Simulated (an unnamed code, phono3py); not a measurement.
# Calculated records

```cif
data_caf2
_symmetry_space_group_name_H-M 'Fm-3m'
_symmetry_Int_Tables_number 225
_cell_length_a 5.4405
_cell_length_b 5.4405
_cell_length_c 5.4405
_cell_angle_alpha 90.000
_cell_angle_beta 90.000
_cell_angle_gamma 90.000
_cell_volume 161.03
loop_
_atom_site_label
_atom_site_type_symbol
_atom_site_symmetry_multiplicity
_atom_site_Wyckoff_symbol
_atom_site_fract_x
_atom_site_fract_y
_atom_site_fract_z
_atom_site_occupancy
Ca1 Ca 4 a 0.00000 0.00000 0.00000 1
F1 F 8 c 0.25000 0.75000 0.75000 1
_calc_subject 'CaF2 (Fluorite, Fm-3m): solver, mesh and scattering choices in phono3py'
_calc_method 'DFT r2SCAN, scalar-relativistic, plane waves, PAW; PAW set soft_1; phono3py on the unnamed code's force constants (and 1 further level or step)'
_calc_program 'unnamed code and phono3py 4.10.0'
_calc_settings_of_one_run 'third order supercell 3×3×3, 6×6×6 supercell, pair cutoff 4.611 Å, dipole term on, q-mesh of the transport sums 19×19×19, isotopes natural, solver RTA, delta function tetrahedron'
_calc_notes 'The last step of the mesh series (19 to 23) moves κ at 300 K by +1.5 %, while the coarsest mesh gives 76 % of the densest value. A measured thermal conductivity near room temperature is 9.76 W/m/K (arXiv:1611.05481); the calculated 11.7 W/m/K differs by +20 %. Four-phonon, defect and boundary scattering, which are left out, would lower the calculated value; thermal expansion is left out too.'
_calc_kappa_at_300_k_rta_natural_isotopes_mesh_19x19x19 '11.6 W/m/K'
_calc_kappa_at_300_k_rta_pure_mesh_19x19x19 '11.7 W/m/K'
_calc_kappa_at_300_k_lbte_mesh_15x15x15 '11.7 W/m/K'
_calc_kappa_at_300_k_with_coherences_mesh_19x19x19 '12.1 W/m/K'
_calc_kappa_at_300_k_no_dipole_term_mesh_19x19x19 '11.7 W/m/K'
```

Measured cost of this study's runs, whether or not they are used above (r2SCAN, CaF2, 3 atoms in the unit cell, third-order supercell 3×3×3), on shared hosts:

| program | run | k-mesh | cutoff | q-mesh | supercell | dense mesh | hardware | runs | wall time |
| --- | --- | --- | --- | --- | --- | --- | --- | --- | --- |
| unnamed code | finite-displacement phonons and thermal conductivity | 6×6×6 | 500 eV | 6×6×6 | – | 19×19×19 | 1 × NVIDIA GB200 (shared by up to 2 runs) with 18 threads of Arm Neoverse V2 | 1 | 13 min |
| phono3py | three-phonon scattering from given force constants | – | – | – | 6×6×6 | 19×19×19 | 8 threads of Arm Neoverse V2 | 9 | 80 s to 2.2 min each |
| phono3py | three-phonon scattering from given force constants (altered settings) | – | – | – | 6×6×6 | 5×5×5 | 8 threads of Arm Neoverse V2 | 1 | 3.7 s |
| phono3py | three-phonon scattering from given force constants (altered settings) | – | – | – | 6×6×6 | 7×7×7 | 8 threads of Arm Neoverse V2 | 1 | 4 s |
| phono3py | three-phonon scattering from given force constants (altered settings) | – | – | – | 6×6×6 | 11×11×11 | 8 threads of Arm Neoverse V2 | 1 | 7.1 s |
| phono3py | three-phonon scattering from given force constants | – | – | – | 6×6×6 | 13×13×13 | 8 threads of Arm Neoverse V2 | 1 | 12 s |
| phono3py | three-phonon scattering from given force constants | – | – | – | 6×6×6 | 23×23×23 | 8 threads of Arm Neoverse V2 | 2 | 5.1 s to 6.4 min each |
| phono3py | three-phonon scattering from given force constants | – | – | – | 6×6×6 | 15×15×15 | 8 threads of Arm Neoverse V2 | 1 | 4.6 min |
| phono3py | three-phonon scattering from given force constants (altered settings) | – | – | – | 6×6×6 | 19×19×19 | 8 threads of Arm Neoverse V2 | 1 | 1.8 min |

Each time is that of one step. Some steps read the files of earlier runs, which need not all be listed here.

[Logs are printed without paths, hosts, clocks, repeated set-up lines and the standing remarks that a program may print on its own settings, such as how far it seeks lower states.]

[Hosts, paths, dates, database ids (printed as entryN), source tags and the programs' standing remarks are cut or masked in the printed files.]

[A step with changed settings may run another functional than the one named; its input shows which.]
